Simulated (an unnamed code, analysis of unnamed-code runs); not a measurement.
# The self-interstitial K_i (6-fold void) in K2TiF6 (P-3m1) at charge −1

How does the lattice of K2TiF6 (P-3m1) respond to K_i (6-fold void) at charge −1, and which states lie at the filling edge? The model is a cell of 54 host atoms with 1 K put in.

Program: the unnamed code. Level of theory: plane-wave PAW DFT, r2SCAN; relaxation and single points of a defect supercell at fixed charge in a uniform background. Results are calculated unless marked as measured.

In doubt: warnings of the run leave room for a lower electronic state, so energies may not be the lowest and differences between runs may mislead.

### 1. The structure

The cell holds 55 atoms: 13 K, 6 Ti and 36 F. Cell: a = 9.876 Å, b = 9.876 Å, c = 9.207 Å, α = 90.0°, β = 90.0°, γ = 120.0°. It derives from K2TiF6 (space group P-3m1). Nearest the centre at fractional (0.000, 1.000, 0.250): K55 at 0.00 Å, F19 at 2.00 Å, F18 at 2.00 Å, F13 at 2.00 Å, F25 at 2.00 Å, F24 at 2.00 Å, F10 at 2.00 Å, Ti7 at 2.30 Å. The cell carries charge −1.

Structure file:

```xyz
55
Lattice="8.5531 4.9381 0.0000 -8.5531 4.9381 0.0000 0.0000 0.0000 9.2071" Properties=species:S:1:pos:R:3 pbc="T T T"
K    -5.7020    3.2921    3.2239
K     0.0000    3.2921    3.2239
K     5.7020    3.2921    3.2239
K    -2.8510    1.6460    1.3797
K     2.8510    1.6460    1.3797
K     0.0000    6.5842    1.3797
Ti    0.0000    0.0000    0.0000
Ti   -2.8510    4.9381    0.0000
Ti    2.8510    4.9381    0.0000
F     1.3483    0.7784    3.5605
F    -1.5027    5.7166    3.5605
F     4.1993    5.7166    3.5605
F    -1.3483    0.7784    3.5605
F    -4.1993    5.7166    3.5605
F     1.5027    5.7166    3.5605
F    -2.8510    3.3812    3.5605
F     2.8510    3.3812    3.5605
F     0.0000    8.3193    3.5605
F     0.0000    1.5569    1.0431
F    -2.8510    6.4950    1.0431
F     2.8510    6.4950    1.0431
F    -4.1993    4.1597    1.0431
F     1.5027    4.1597    1.0431
F     7.2048    4.1597    1.0431
F    -7.2048    4.1597    1.0431
F    -1.5027    4.1597    1.0431
F     4.1993    4.1597    1.0431
K    -5.7020    3.2921    7.8275
K     0.0000    3.2921    7.8275
K     5.7020    3.2921    7.8275
K    -2.8510    1.6460    5.9832
K     2.8510    1.6460    5.9832
K     0.0000    6.5842    5.9832
Ti    0.0000    0.0000    4.6036
Ti   -2.8510    4.9381    4.6036
Ti    2.8510    4.9381    4.6036
F     1.3483    0.7784    8.1640
F    -1.5027    5.7166    8.1640
F     4.1993    5.7166    8.1640
F    -1.3483    0.7784    8.1640
F    -4.1993    5.7166    8.1640
F     1.5027    5.7166    8.1640
F    -2.8510    3.3812    8.1640
F     2.8510    3.3812    8.1640
F     0.0000    8.3193    8.1640
F     0.0000    1.5569    5.6467
F    -2.8510    6.4950    5.6467
F     2.8510    6.4950    5.6467
F    -4.1993    4.1597    5.6467
F     1.5027    4.1597    5.6467
F     7.2048    4.1597    5.6467
F    -7.2048    4.1597    5.6467
F    -1.5027    4.1597    5.6467
F     4.1993    4.1597    5.6467
K    -8.5531    4.9381    2.3018
```

Known beforehand: the electronic dielectric constant, (2.35, 2.35, 2.30), and the static one, (9.48, 9.48, 10.72), from a response run on this crystal (DFPT, PBEsol) at that run's own cell.

The cell's shortest repeat is 9.2 Å.

The run is spin-polarised, with the moment locked to 2 μB.

### 2. Relaxing the atoms, r2SCAN

Random displacements of about 0.05 Å break the site symmetry at the start, so that the relaxation can reach a distorted minimum if there is one. Forces are taken at the zone centre alone. The cell holds 1 electron more than the neutral one, with a uniform background that keeps it neutral on the whole. The moment is locked at 2 μB to get this spin state; other moments, where tried, are runs of their own.

qm1_M2.relax_smeared/input.yaml

```yaml
crystal:
  lattice:
    - [8.55307385, 4.93811949, 0.0]
    - [-8.55307385, 4.93811949, 0.0]
    - [0.0, 0.0, 4.60356308]
  atoms:
    - { symbol: K, position: [0.0, 0.66666667, 0.70030452] }
    - { symbol: K, position: [0.33333333, 0.33333333, 0.70030452] }
    - { symbol: K, position: [0.66666667, 0.0, 0.70030452] }
    - { symbol: K, position: [0.0, 0.33333333, 0.29969548] }
    - { symbol: K, position: [0.33333333, 0.0, 0.29969548] }
    - { symbol: K, position: [0.66666667, 0.66666667, 0.29969548] }
    - { symbol: Ti, position: [0.0, 0.0, 0.0] }
    - { symbol: Ti, position: [0.33333333, 0.66666667, 0.0] }
    - { symbol: Ti, position: [0.66666667, 0.33333333, 0.0] }
    - { symbol: F, position: [0.15764019, 0.0, 0.77341388] }
    - { symbol: F, position: [0.49097353, 0.66666667, 0.77341388] }
    - { symbol: F, position: [0.82430686, 0.33333333, 0.77341388] }
    - { symbol: F, position: [0.0, 0.15764019, 0.77341388] }
    - { symbol: F, position: [0.33333333, 0.82430686, 0.77341388] }
    - { symbol: F, position: [0.66666667, 0.49097353, 0.77341388] }
    - { symbol: F, position: [0.17569314, 0.50902647, 0.77341388] }
    - { symbol: F, position: [0.50902647, 0.17569314, 0.77341388] }
    - { symbol: F, position: [0.84235981, 0.84235981, 0.77341388] }
    - { symbol: F, position: [0.15764019, 0.15764019, 0.22658612] }
    - { symbol: F, position: [0.49097353, 0.82430686, 0.22658612] }
    - { symbol: F, position: [0.82430686, 0.49097353, 0.22658612] }
    - { symbol: F, position: [0.17569314, 0.66666667, 0.22658612] }
    - { symbol: F, position: [0.50902647, 0.33333333, 0.22658612] }
    - { symbol: F, position: [0.84235981, 0.0, 0.22658612] }
    - { symbol: F, position: [0.0, 0.84235981, 0.22658612] }
    - { symbol: F, position: [0.33333333, 0.50902647, 0.22658612] }
    - { symbol: F, position: [0.66666667, 0.17569314, 0.22658612] }
  supercell: [1, 1, 2]
  defects: [{ interstitial: { symbol: K, position: [0.0, 1.0, 0.25] } }]
total_charge: -1
basis:
  ecutwfc: 500
  xc_grid: 2
hamiltonian:
  xc: r2scan
  pseudopotentials: { kind: paw, paw: { folder: soft_1 } }
kpoints:
  mp_grid: { grid: [1, 1, 1] }
magnetization:
  spin_polarized: true
  initial_magnetization: 2
  spin_locking: { lock_magnetization: hard }
scf:
  occupations: { method: fermi_dirac, width: 0.01 }
  max_iter: 80
output:
  forces: true
  charged_corrections: { epsilon: [2.35, 2.35, 2.3], static_epsilon: [9.48, 9.48, 10.72] }
relax:
  f_tol: 0.01
  max_steps: 80
  random_displacement: { amplitude: 0.05, seed: 708 }
checkpoint:
  write: "../qm1_M2.relax_smeared.run"
  compress: false
  write_wavefunctions: true
  write_every: 100000
```

Run with:

```sh
$ dft run input.yaml --threads 4 --pin off --max-ram 11304MiB --backend cpu --events-out ev --progress --plain --runs-dir out
```

Numbers of over 12 decimals in the logs are rounded to 6 here.

Log:

```text
[... repeated set-up lines and file paths are left out, and long positions are rounded to six places ...]
Warning: This run holds its total moment fixed (magnetization.spin_locking.lock_magnetization: hard) and mixes its density by anderson or broyden (scf.mixing.algorithm, typed or taken by auto). [...]
Engine: dft, aarch64-unknown-linux-gnu
Pseudopotentials: kind: paw
Pseudopotential: K, paw, valence charge 9, recommended cutoff 500 eV (meta_gga), soft_1/K.paw
Pseudopotential: Ti, paw, valence charge 12, recommended cutoff 500 eV (meta_gga), soft_1/Ti.paw
Pseudopotential: F, paw, valence charge 7, recommended cutoff 500 eV (meta_gga), soft_1/F.paw
Functional definition: r2SCAN
  parameter k0 = 0.174
  parameter k1 = 0.065
  parameter a1 = 4.9479
  exchange = r2scan_x(k0 = k0, k1 = k1, a1 = a1)
  correlation = r2scan_c
Crystal: 55 atoms, lattice volume = 777.746 Å³
Basis set: ecut = 500 eV, 19761 PW (Γ), exchange–correlation on 150×150×144 points (8 copies of the dense FFT grid, shifted against one another)
Bands: 277, of which v1, the nominal top of the filled ones, is band 221 counted from 1 (220 counted from 0)
Symmetry: 1 space group operations
k-points: 1
Non-local potential: K, projectors of the file, l = 0: 3, l = 1: 2, l = 2: 2
Non-local potential: Ti, projectors of the file, l = 0: 3, l = 1: 2, l = 2: 3, l = 3: 1
Non-local potential: F, projectors of the file, l = 0: 2, l = 1: 2, l = 2: 1
PAW form: soft (Blöchl's): semilocal exchange-correlation on the pseudo side does not see the compensation charge
PAW frozen core: K, regenerated for the run's functional (the file was generated under x = pbe(κ = 0.804, μ = 0.219515), c = pbe(β = 0.066725))
PAW frozen core: Ti, regenerated for the run's functional (the file was generated under x = pbe(κ = 0.804, μ = 0.219515), c = pbe(β = 0.066725))
PAW frozen core: F, regenerated for the run's functional (the file was generated under x = pbe(κ = 0.804, μ = 0.219515), c = pbe(β = 0.066725))
PAW one-centre angular grid: K, 302 points (default); XC on 160 Gauss nodes
PAW one-centre angular grid: Ti, 590 points (default); XC on 160 Gauss nodes
PAW one-centre angular grid: F, 302 points (default); XC on 160 Gauss nodes
Initial density: superposition of atomic densities (chi_scale 0.1, normalization cell, long waves kept (reshape's long-wave potential 0.43 eV rms))
Starting moments: Σ|m| = 2 μB on 55 of 55 sites
Initial wavefunctions: pseudopotential atomic-orbital guess
Functional: x = r2scan, c = r2scan; τ floored in thin density (d = 2e-4 eV/Å³)
SCF iter   1: F=—  HF=-64318.417177 eV  |F-HF|=—  |Δ(HF+E_count)|=         —  Δρ=6.52e-2 (↑6.52e-2 ↓5.84e-2)  dr2=1.29e2  dr2_τ=7.60e-1  dr2_m=6.26e-1  M=2.000 μB ∫|m|=2.094 μB  β_m=1.00  ethr=3.10e-3  ⟨swp⟩=5.0  Hψ=2172  notcnv=0  defer=70
preconditioner: auto → Resta (q_TF=auto, 2.483 Å⁻¹)  ε∞=4.0  [insulator: Δε(μ)=1.543 eV  Ē_g=14.555 eV  σ=0.010 eV  W_gap=0.66  n_scr=198 (ndim 8)  ℏωp=25.1 eV  f_vac=0.000  D(μ)=71.80/eV (n_scr^D=886)  ε∞_Penn≈4.0]
spin=Collinear: Resta preconditioning applied to the charge; magnetization (m = ρ↑ − ρ↓) channel mixes plain (no charge-response kernel on spin).
SCF iter   2: F=—  HF=-64287.058872 eV  |F-HF|=—  |Δ(HF+E_count)|=    3.14e1  Δρ=2.78e-2 (↑2.78e-2 ↓2.58e-2)  dr2=3.82e1  dr2_τ=3.34e-1  dr2_m=7.95e-2  M=2.000 μB ∫|m|=2.123 μB  β_m=1.00  ethr=3.10e-3  ⟨swp⟩=3.0  Hψ=1105  notcnv=0  defer=90  κ⁻¹=1.0e0(r=1)
SCF iter   3: F=—  HF=-64289.798677 eV  |F-HF|=—  |Δ(HF+E_count)|=    2.74e0  Δρ=1.35e-2 (↑1.35e-2 ↓1.33e-2)  dr2=8.37e0  dr2_τ=4.25e-2  dr2_m=6.88e-2  M=2.000 μB ∫|m|=2.102 μB  β_m=1.00  ethr=3.10e-3  ⟨swp⟩=3.0  Hψ=1116  notcnv=0  defer=84  κ⁻¹=4.2e-2(r=2)
SCF iter   4: F=—  HF=-64298.807263 eV  |F-HF|=—  |Δ(HF+E_count)|=    9.01e0  Δρ=8.89e-3 (↑8.89e-3 ↓8.04e-3)  dr2=2.82e0  dr2_τ=2.09e-2  dr2_m=4.20e-2  M=2.000 μB ∫|m|=2.150 μB  β_m=1.00  ethr=1.89e-3  ⟨swp⟩=2.5  Hψ=1032  notcnv=0  defer=84  κ⁻¹=1.3e-2(r=3)
SCF iter   5: F=—  HF=-64301.190229 eV  |F-HF|=—  |Δ(HF+E_count)|=    2.38e0  Δρ=4.99e-3 (↑4.73e-3 ↓4.99e-3)  dr2=1.07e0  dr2_τ=7.88e-3  dr2_m=4.53e-3  M=2.000 μB ∫|m|=2.174 μB  β_m=1.00  ethr=6.38e-4  ⟨swp⟩=2.5  Hψ=1063  notcnv=0  defer=84  κ⁻¹=3.9e-3(r=4)
SCF iter   6: F=—  HF=-64301.658925 eV  |F-HF|=—  |Δ(HF+E_count)|=   4.69e-1  Δρ=3.05e-3 (↑3.05e-3 ↓2.59e-3)  dr2=2.23e-1  dr2_τ=3.59e-3  dr2_m=7.21e-3  M=2.000 μB ∫|m|=2.170 μB  β_m=1.00  ethr=2.43e-4  ⟨swp⟩=4.0  Hψ=1071  notcnv=0  defer=91  κ⁻¹=7.3e-4(r=5)
SCF iter   7: F=—  HF=-64301.720515 eV  |F-HF|=—  |Δ(HF+E_count)|=         —  Δρ=3.38e-3 (↑3.38e-3 ↓1.82e-3)  dr2=1.14e-1  dr2_τ=2.60e-3  dr2_m=1.51e-2  M=2.000 μB ∫|m|=2.184 μB  β_m=1.00  ethr=5.05e-5  ⟨swp⟩=3.0  Hψ=1050  notcnv=0  defer=91  κ⁻¹=7.3e-4(r=5)
SCF iter   8: F=—  HF=-64301.692067 eV  |F-HF|=—  |Δ(HF+E_count)|=   2.84e-2  Δρ=2.74e-3 (↑2.74e-3 ↓8.30e-4)  dr2=7.32e-2  dr2_τ=1.81e-3  dr2_m=1.60e-2  M=2.000 μB ∫|m|=2.187 μB  β_m=1.00  ethr=1.13e-5  ⟨swp⟩=4.0  Hψ=1040  notcnv=0  defer=91  κ⁻¹=7.3e-4(r=5)
SCF iter   9: F=—  HF=-64301.687139 eV  |F-HF|=—  |Δ(HF+E_count)|=   4.93e-3  Δρ=1.49e-3 (↑1.49e-3 ↓7.63e-4)  dr2=5.43e-2  dr2_τ=3.53e-4  dr2_m=1.63e-3  M=2.000 μB ∫|m|=2.185 μB  β_m=1.00  ethr=1.13e-5  ⟨swp⟩=3.0  Hψ=1024  notcnv=0  defer=91  κ⁻¹=2.0e-4(r=6)
SCF iter  10: F=—  HF=-64301.713711 eV  |F-HF|=—  |Δ(HF+E_count)|=         —  Δρ=2.35e-3 (↑2.35e-3 ↓8.77e-4)  dr2=2.08e-2  dr2_τ=1.05e-3  dr2_m=1.21e-2  M=2.000 μB ∫|m|=2.175 μB  β_m=1.00  ethr=1.13e-5  ⟨swp⟩=3.5  Hψ=1076  notcnv=0  defer=91  κ⁻¹=2.0e-4(r=6)
SCF iter  11: F=—  HF=-64301.700053 eV  |F-HF|=—  |Δ(HF+E_count)|=   1.37e-2  Δρ=1.89e-3 (↑1.89e-3 ↓4.53e-4)  dr2=3.64e-2  dr2_τ=7.60e-4  dr2_m=7.50e-3  M=2.000 μB ∫|m|=2.182 μB  β_m=1.00  ethr=1.13e-5  ⟨swp⟩=3.0  Hψ=1066  notcnv=0  defer=91  κ⁻¹=2.0e-4(r=6)
SCF iter  12: F=—  HF=-64301.700123 eV  |F-HF|=—  |Δ(HF+E_count)|=   7.07e-5  Δρ=1.15e-3 (↑1.15e-3 ↓5.21e-4)  dr2=2.37e-2  dr2_τ=2.55e-4  dr2_m=1.97e-3  M=2.000 μB ∫|m|=2.183 μB  β_m=1.00  ethr=8.23e-6  ⟨swp⟩=3.0  Hψ=1030  notcnv=0  defer=91  κ⁻¹=1.0e-4(r=7)
SCF iter  13: F=—  HF=-64301.699934 eV  |F-HF|=—  |Δ(HF+E_count)|=   1.89e-4  Δρ=4.49e-4 (↑3.27e-4 ↓4.49e-4)  dr2=3.54e-3  dr2_τ=6.54e-5  dr2_m=5.11e-4  M=2.000 μB ∫|m|=2.183 μB  β_m=1.00  ethr=5.37e-6  ⟨swp⟩=2.5  Hψ=1016  notcnv=0  defer=91  κ⁻¹=9.3e-5(r=8)
SCF iter  14: F=—  HF=-64301.702016 eV  |F-HF|=—  |Δ(HF+E_count)|=   2.08e-3  Δρ=4.70e-4 (↑4.70e-4 ↓1.61e-4)  dr2=1.58e-3  dr2_τ=5.07e-5  dr2_m=5.10e-4  M=2.000 μB ∫|m|=2.182 μB  β_m=1.00  ethr=8.00e-7  ⟨swp⟩=2.0  Hψ=1017  notcnv=0  defer=91  κ⁻¹=3.0e-5(r=8)
[...]
relax step   9: F+E_penalty+E_count = -64308.06616883 eV  Δ(F+E_penalty+E_count) = -3.151e-2 eV  max|allowed force component| = 2.164e-1 eV/Å  Δτ_max = 0.1945 Å  (20 SCF iters, dr2 threshold 1.00e-4 eV, accepted)
relax step  10: F+E_penalty+E_count = -64308.09572063 eV  Δ(F+E_penalty+E_count) = -2.955e-2 eV  max|allowed force component| = 8.703e-2 eV/Å  Δτ_max = 0.0982 Å  (19 SCF iters, dr2 threshold 2.14e-5 eV, accepted)
relax step  11: F+E_penalty+E_count = -64308.10069347 eV  Δ(F+E_penalty+E_count) = -4.973e-3 eV  max|allowed force component| = 3.439e-2 eV/Å  Δτ_max = 0.0437 Å  (22 SCF iters, dr2 threshold 1.23e-6 eV, accepted)
relax step  12: F+E_penalty+E_count = -64308.10101022 eV  Δ(F+E_penalty+E_count) = -3.167e-4 eV  max|allowed force component| = 4.537e-2 eV/Å  Δτ_max = 0.0161 Å  (20 SCF iters, dr2 threshold 1.85e-7 eV, accepted)
relax step  13: F+E_penalty+E_count = -64308.10158171 eV  Δ(F+E_penalty+E_count) = -5.715e-4 eV  max|allowed force component| = 3.453e-3 eV/Å  Δτ_max = 0.0078 Å  (20 SCF iters, dr2 threshold 3.21e-7 eV, accepted)
iter 1 solved again at ethr=1.00e-12 eV; its pass at ethr=3.10e-3 eV (dr2=1.29e-10 eV) is discarded
SCF iter   1: F=—  HF=-64308.101582 eV  |F-HF|=—  |Δ(HF+E_count)|=         —  Δρ=1.20e-7 (↑1.20e-7 ↓6.80e-8)  dr2=1.23e-10  dr2_τ=1.62e-12  dr2_m=6.62e-12  M=2.000 μB ∫|m|=2.203 μB  β_m=1.00  ethr=1.00e-12  ⟨swp⟩=2.0  Hψ=1942  notcnv=0  defer=88
SCF iter   2: F=-64308.101582 eV  HF=-64308.101582 eV  |F-HF|=1.05e-8  |Δ(HF+E_count)|=  1.60e-10  Δρ=9.30e-7 (↑9.30e-7 ↓6.97e-8)  dr2=1.29e-8  dr2_τ=1.58e-10  dr2_m=1.44e-9  M=2.000 μB ∫|m|=2.203 μB  ethr=1.00e-12  ⟨swp⟩=1.0  Hψ=1116  notcnv=0
SCF 14 converged in 2 iterations: F = -64308.101582 eV  dr2 = 1.29e-8
relax step  14: F+E_penalty+E_count = -64308.10158172 eV  Δ(F+E_penalty+E_count) = -6.883e-9 eV  max|allowed force component| = 3.452e-3 eV/Å  Δτ_max = 0.0000 Å  (2 SCF iters, accepted)
NSCF: frozen V_eff on 1 k-points
the band table was solved once a step of the walk had ended and its energy, with any forces and stress, was formed, with the checks that follow a solve (2175 applications of the Hamiltonian). They found nothing against the state; [...]
iter 1 solved again at ethr=1.00e-12 eV; its pass at ethr=3.10e-3 eV (dr2=1.09e-10 eV) is discarded
SCF iter   1: F=—  HF=-64308.101582 eV  |F-HF|=—  |Δ(HF+E_count)|=         —  Δρ=1.08e-7 (↑1.08e-7 ↓6.28e-8)  dr2=9.46e-11  dr2_τ=1.07e-12  dr2_m=4.10e-12  M=2.000 μB ∫|m|=2.203 μB  β_m=1.00  ethr=1.00e-12  ⟨swp⟩=2.0  Hψ=1948  notcnv=0
SCF iter   2: F=-64308.101582 eV  HF=-64308.101582 eV  |F-HF|=5.97e-9  |Δ(HF+E_count)|=  1.24e-10  Δρ=6.98e-7 (↑6.98e-7 ↓6.39e-8)  dr2=7.37e-9  dr2_τ=8.85e-11  dr2_m=8.05e-10  M=2.000 μB ∫|m|=2.203 μB  ethr=1.00e-12  ⟨swp⟩=1.0  Hψ=1116  notcnv=0
SCF 15 converged in 2 iterations: F = -64308.101582 eV  dr2 = 7.37e-9
NSCF: frozen V_eff on 1 k-points
the band table was solved once a step of the walk had ended and its energy, with any forces and stress, was formed, with the checks that follow a solve (1679 applications of the Hamiltonian). They found nothing against the state; [...]
SCF converged after 2 iterations
Stability not checked: this state was not tested for a lower state beside it, because the mixer in use, unlike msr1, does not test its closes by its own steps (another_mixer; see scf.mixing.algorithm and scf.lower_state_search)
Magnetization: 2.0000 μB (222.0000 up, 220.0000 down)
Absolute magnetization: 2.1970 μB (∫|ρ↑−ρ↓|, with the PAW one-centre terms)
Spin contamination: 0.0085 ħ² per cell (⟨S²⟩ above its minimum at these occupations)
Per-site moments (μB) at R_I (Å): [(0.00015279, 1.126759), (0.000191397, 1.075886), (0.000172604, 1.142012), [... 52 left out ...]
Free energy (F): -64308.101582 eV
Harris-Foulkes:  -64308.101582 eV  (|F-HF|=5.97e-9)
Internal energy: -64308.089239 eV  (E = F + TS)
E sigma→0 (E₀):  -64308.095410 eV
Entropy (-TS):   -0.012343 eV (-0.224 meV/atom)
Fermi energy:    6.923113 (↑ 6.923113, ↓ 4.617928) eV
--- Per-component energies (eV) ---
  E_band       = -4274.006996
  E_kinetic    = 12186.159040
  E_local      = -36702.033876  (includes V_loc(G=0)·N_el)
  E_nonlocal   = 3623.339979
  E_hartree    = 13860.778978
  E_xc         = -5200.739715
  E_vxc        = -7479.204749  (∫ρ·V_xc dr)
  E_paw        = -24003.222211  (= ΣΔE_a)
  E_vpaw       = -4132.564306  (= ΣTr[D̂ρ^β])
  E_aug_tail   = 0.010282  (compensation charges beyond the density's cutoff)
  E_vtau       = 508.728600  (kinetic-family band-sum trace: ∫τ·v_τ [+ j·A + Jᵃ·Aᵃ] dr)
  E_ewald      = -28067.180467
  E_core_change = -5.201248  (= ΣΔE_core)
  E_smearing   = -0.012343  (= −TS)
  E_closure    = -0.000000  (closes the sum)
  E_deformation_potential = -13.835615  (in the stress; not in F)
  Σ components = -64308.101582   (vs F -64308.101582, Δ=0.00e0)
--- Forces (eV/Å), atoms counted from 1 ---
  atom   1  K      0.00108076     0.00019756    -0.00049418
  atom   2  K     -0.00037871    -0.00085786     0.00012419
  [... 1 atom left out ...]
  atom   4  K      0.00154592    -0.00063662    -0.00033545
  [... 2 atoms left out ...]
  atom   7  Ti     0.00069744     0.00328759     0.00107189
  [... 2 atoms left out ...]
  atom  10  F      0.00017231     0.00096107     0.00091744
  [... 2 atoms left out ...]
  atom  13  F      0.00115878    -0.00062228    -0.00026848
  [... 4 atoms left out ...]
  atom  18  F      0.00051944    -0.00148917    -0.00027272
  atom  19  F     -0.00103692    -0.00091038    -0.00018934
  [... 4 atoms left out ...]
  atom  24  F     -0.00041332     0.00005730    -0.00035971
  atom  25  F      0.00094254    -0.00162180     0.00016543
  [... 8 atoms left out ...]
  atom  34  Ti    -0.00261717     0.00132123    -0.00007013
  [... 20 atoms left out ...]
  atom  55  K     -0.00123130     0.00143890     0.00098092
  max |Σ_I F_I| component: 9.05e-3 eV/Å
--- Charged-cell corrections in eV (Makov–Payne, q = -1.000 e, ε = [9.480, 9.480, 10.720]) ---
  F (periodic)     = -64308.101582  (uncorrected; the corrections below are reported, never added to it)
  E_corr1          = +0.226522  (monopole, q²α_M/2ε̄L, of the cell on which ε is isotropic)
  F Makov-Payne    = -64307.875060  (F + E_corr1; no measured alignment; for a localised charge, not one spread in a band: unchecked)
  no potential alignment in this run, which stands beside a crystal: run the host's input off dft write-host-input, and read the two finished runs by dft place-levels (neither reads a slab, a wire or a sheet, whose cell leaves a vacuum)
--- Band table (eV) ---
  k-point 0 ↑: bands = ["-55.4192", "-55.4155", "-55.3807", "-55.3781", [... 269 left out ...] "14.0191", "14.0643", "14.1735", "14.2317"]
  k-point 0 ↓: bands = ["-55.1130", "-55.1089", "-55.0536", "-55.0513", [... 269 left out ...] "14.0286", "14.0787", "14.1815", "14.2402"]
--- Relaxed structure (14 steps of the walk, 14 accepted, 0 SCFs on fresh bases) ---
  F+E_penalty+E_count = -64308.10158172 eV   max|allowed force component| = 3.452e-3 eV/Å
  atoms:
    - { symbol: K, position: [0.000973, 0.684673, 0.352835] }
    - { symbol: K, position: [0.374895, 0.364343, 0.369537] }
    [... 1 atom left out ...]
    - { symbol: K, position: [-0.009677, 0.370652, 0.129401] }
    [... 2 atoms left out ...]
    - { symbol: Ti, position: [-0.000298, -0.012300, -0.050740] }
    [... 2 atoms left out ...]
    - { symbol: F, position: [0.157987, 0.009306, 0.417875] }
    [... 2 atoms left out ...]
    - { symbol: F, position: [-0.030295, 0.162877, 0.473703] }
    [... 4 atoms left out ...]
    - { symbol: F, position: [0.853748, 0.869503, 0.388857] }
    - { symbol: F, position: [0.190918, 0.161059, 0.031758] }
    [... 4 atoms left out ...]
    - { symbol: F, position: [0.842858, 0.001405, 0.077100] }
    - { symbol: F, position: [0.012586, 0.869071, 0.113574] }
    [... 8 atoms left out ...]
    - { symbol: Ti, position: [-0.011136, -0.010641, 0.551330] }
    [... 20 atoms left out ...]
    - { symbol: K, position: [0.053823, 0.122374, 0.249385] }
```

Run time: 16 min. Hardware: 4 threads of Arm Neoverse V2, shared host; peak memory 2.2 GiB; 61 min of CPU time.

(Part 1 of 2 ends here.)

[Logs are printed without paths, hosts, clocks, repeated set-up lines and the standing remarks that a program may print on its own settings, such as how far it seeks lower states.]

[Hosts, paths, dates, database ids (printed as entryN), source tags and the programs' standing remarks are cut or masked in the printed files.]

[A defect's name tells the site on which it was built; relaxed atoms can leave that site.]

[For some hosts the program warned that the k-mesh of the response run may be too coarse for force constants and the static dielectric constant; such warnings are not shown here.]
